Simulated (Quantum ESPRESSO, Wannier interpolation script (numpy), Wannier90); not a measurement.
# Strain and the Hall conductivities of ZrN, part 2 of 2

Aim: follow the Hall conductivities of ZrN as the cell is strained.

Quantum ESPRESSO and Wannier90; PBE, plane waves, spinors with spin–orbit coupling; Wannier interpolation.

So far. Step 6 (Berry-phase sums): On the meshes from coarse to fine the spin Hall component z:xy at 300 K reads -73, -108 and -90 (hbar/e) S/cm. The last step changes it by about 20 %, so the sum is not converged. Step 7 (The state with spin–orbit coupling, Quantum ESPRESSO): The run, held to time reversal, converged; its Fermi energy lies at 17.63 eV on this program's zero.

The database entry behind the starting cell differs from later determinations by our own check (an axis about 0.5 % long against later determinations), so it need not match the best structure at ambient conditions.

### 9. Berry-phase sums

Level of this step: Wannier interpolation of PBE plane-wave DFT on spinors with spin-orbit coupling, PseudoDojo norm-conserving fully relativistic potentials; rigid bands, intrinsic parts (Wannier interpolation script (numpy)).

The same sums are made on Wannier90's model.

Input file berry.in:

```
seed = w
model = wannier90
reduce_mesh = true
fermi_energy = 17.62850
temperature = 300
threads = 4
electrons = 9
meshes = 30 30 30  65 65 65  95 95 95
outer_window = 1.18 39.56
frozen_window = 1.18 20.63
broadening = 0.05
```

Run with:

```sh
> python berry.py berry.in
```

Output:

```text
Wannier interpolation of Berry-phase quantities

 bands 32, functions 20, k-points 125 (5 5 5), neighbours 12
 states in the outer window: 24 to 30; frozen: 10 to 18
 subspace: Omega_I = 22.4581 A^2 [...]; least singular value of the projections 1.64e-01; [...]; share on the trial orbitals 0.9787
 total spread 26.2751 A^2
   n      centre (A)                     spread (A^2)
   1    2.3474    2.3474    2.2080     2.8556
   2    2.3474    2.3474    2.2080     2.8556
   3    2.3474    2.3474    2.2080     1.0430
   4    2.3474    2.3474    2.2080     1.0430
   5    2.3474    2.3474    2.2080     1.6187
   6    2.3474    2.3474    2.2080     1.6187
[...]
sums are averaged over 32 operations of the point group (16 with time reversal)
 Fermi level of the model for 9 electrons at 300 K: 17.6390 eV (+10 meV from the typed one)
 model ready after 8 s

 anomalous Hall conductivity at the Fermi level (S/cm)
   mesh            T = 0: yz          zx          xy    |  T: yz          zx          xy       seconds   points summed
   30   30   30          0.0         0.0         0.0  |         0.0         0.0         0.0      11.9     27000
   65   65   65          0.0         0.0         0.0  |         0.0         0.0         0.0      10.7     24500
   95   95   95          0.0         0.0         0.0  |         0.0         0.0         0.0      29.9     68750
 mesh 30 30 30: spin Hall z:xy x:yz y:zx     -65.0     -97.1     -86.5; orbital     224.8     736.5     944.4; Nernst   0.000   0.000   0.000
 mesh 65 65 65: spin Hall z:xy x:yz y:zx     -87.8    -115.4    -105.4; orbital     156.6     733.7    1056.2; Nernst   0.000   0.000   0.000
 mesh 95 95 95: spin Hall z:xy x:yz y:zx     -77.2    -109.1     -99.4; orbital     204.4     749.9    1007.3; Nernst   0.000   0.000   0.000
 largest part removed by the averaging on the shifted mesh 30 30 30 (noise of model and mesh): ahc 0, shc 17, ohc 149

 at the Fermi level, T = 300 K: states below 9.000, density of states 0.662 /eV a cell
[...]
plasma energies xx yy zz (eV):    8.498    8.498    9.027
[...]
spin Hall conductivity ((hbar/e) S/cm); rows current, columns field
   x         0.0        0.0        0.0
             0.0        0.0     -109.1
             0.0       99.4        0.0
   y         0.0        0.0      109.1
             0.0        0.0        0.0
           -99.4        0.0        0.0
   z         0.0      -77.2        0.0
            77.2        0.0        0.0
             0.0        0.0        0.0
 orbital (atom-centred) Hall conductivity ((hbar/e) S/cm); rows current, columns field
   x         0.0        0.0        0.0
             0.0        0.0      749.9
             0.0    -1007.3        0.0
   y         0.0        0.0     -749.9
             0.0        0.0        0.0
          1007.3        0.0        0.0
   z         0.0      204.4        0.0
          -204.4        0.0        0.0
             0.0        0.0        0.0
[...]
done after 61 s
```

The job ended after 62 s (4 threads of Arm Neoverse N1, shared host; peak memory 0.23 GiB).

The model follows the run's bands within 1.5 eV of the Fermi energy to 37 meV r.m.s. and 97 meV at worst, inside the 50 and 400 meV that were set as limits.

On the meshes from coarse to fine the spin Hall component z:xy at 300 K reads -65, -88 and -77 (hbar/e) S/cm. The last step changes it by about 14 %, so the sum is not converged.

### 10. The other members

The remaining members follow the same steps, on meshes that follow the cell. Their meshes and the values on the three meshes of the zone sum are listed; a run whose values don't stand shows the reason.

```csv
run,SCF mesh,Wannier mesh,finest sum,spin Hall value on the three meshes
axial strain -0.030,8×8×8,5×5×5,95×95×95,"-53, -63, -65"
axial strain -0.020,8×8×8,5×5×5,95×95×95,"-39, -47, -46"
axial strain -0.010,8×8×8,5×5×5,95×95×95,"-33, -57, -43"
axial strain +0.010,8×8×8,5×5×5,95×95×95,the model missed its limits
axial strain +0.020,8×8×8,5×5×5,95×95×95,the model missed its limits
axial strain +0.030,8×8×8,5×5×5,95×95×95,the model missed its limits
axial strain +0.040,8×8×8,5×5×5,95×95×95,the model missed its limits
```

### 11. Side by side

```csv
run,spin Hall conductivity ((hbar/e) S/cm),"miss along the path near the Fermi energy, r.m.s. (eV)"
unstrained,-90,0.0327
axial strain -0.040,-77,0.037
axial strain -0.030,-65,0.0382
axial strain -0.020,-46,0.0395
axial strain -0.010,-43,0.0393
```

The runs together, line z:xy. Table of spin Hall conductivity, z:xy by shift of the Fermi energy, zero at the neutral filling; values in (hbar/e) S/cm:

```csv
shift of the Fermi energy (eV),unstrained,axial strain -0.040,axial strain -0.030,axial strain -0.020,axial strain -0.010
-1.50,-12.1,-10.5,-10.9,-11.2,-11.6
-1.40,-11.7,-10.3,-10.6,-10.9,-11.3
-1.25,-11.4,-10.1,-10.4,-10.7,-11
-1.15,-11.2,-10,-10.3,-10.6,-10.8
-1.00,-11.2,-9.9,-10.2,-10.5,-10.8
-0.90,-11.2,-9.8,-10.2,-10.5,-10.8
-0.80,-11.3,-9.6,-10.1,-10.5,-10.8
-0.65,-11.7,-1,-7.6,-9.7,-10.6
-0.55,-11.8,38.6,18.3,-0.3,-8.1
-0.40,1.9,35.3,39.6,43.2,37.5
-0.30,15.6,21.8,24.2,24.8,24.7
-0.20,-7.6,-1.6,-4.9,-3.7,5.6
-0.05,-72.1,-55.1,-49.5,-33,-26.4
0.00,-89.7,-77.2,-64.7,-46.4,-42.8
0.05,-102,-99.2,-79.5,-66,-60.6
0.20,-109,-129,-119,-114,-97.1
0.30,-105,-140,-130,-118,-105
0.40,-100,-142,-127,-116,-113
0.55,-91.5,-155,-140,-130,-118
0.65,-85,-134,-134,-134,-123
0.80,-68.5,-108,-98.4,-105,-114
0.90,-56.8,-113,-106,-91.5,-92.1
1.00,-52.8,-121,-107,-110,-90.7
1.15,-76.8,-117,-116,-105,-114
1.25,-86.4,-126,-112,-117,-113
1.40,-87.4,-137,-126,-124,-122
1.50,-93.1,-154,-138,-132,-122
```

The three components z:xy, x:yz and y:zx, in (ħ/e) S/cm:

```csv
run,z:xy,x:yz,y:zx
unstrained,-90,-90,-90
axial strain -0.040,-77,-109,-99
axial strain -0.030,-65,-110,-102
axial strain -0.020,-46,-106,-98
axial strain -0.010,-43,-111,-105
```

### 12. Results

```yaml
spin_hall_conductivity_z_xy_unstrained: -90 (hbar/e) S/cm, in doubt
spin_hall_conductivity_z_xy_axial_strain_minus_0p040: -77 (hbar/e) S/cm
spin_hall_conductivity_z_xy_axial_strain_minus_0p030: -65 (hbar/e) S/cm
spin_hall_conductivity_z_xy_axial_strain_minus_0p020: -46 (hbar/e) S/cm
spin_hall_conductivity_z_xy_axial_strain_minus_0p010: -43 (hbar/e) S/cm, in doubt
```

What this shows: The component that moves most, z:xy, spans -90 to -43 (ħ/e) S/cm over the 5 runs whose values stand. Atoms moved with the cell and were not relaxed. In doubt for unstrained: the spin Hall value (not converged in the mesh). In doubt for axial strain -0.010: the spin Hall value (not converged in the mesh). Axial strain changes the main axis by the stated share at fixed volume. Only the intrinsic part is computed; wherever there are carriers, scattering adds side-jump and skew parts of either sign.

[Logs and program files are shortened in this print: banners, set-up blocks, solver, clock and traceback lines can be left out without a mark of their own.]

[Logs are printed without paths, hosts, clocks, repeated set-up lines and the standing remarks that a program may print on its own settings, such as how far it seeks lower states.]

[Hosts, paths, dates, database ids (printed as entryN), source tags and the programs' standing remarks are cut or masked in the printed files.]

[Where a cell is said to come from a database of computed structures, the database is the Materials Project.]

[Lattice constants of own cells that a recipe calls measured were typed without a cited source.]

[This study's Quantum ESPRESSO runs used version 7.5.]
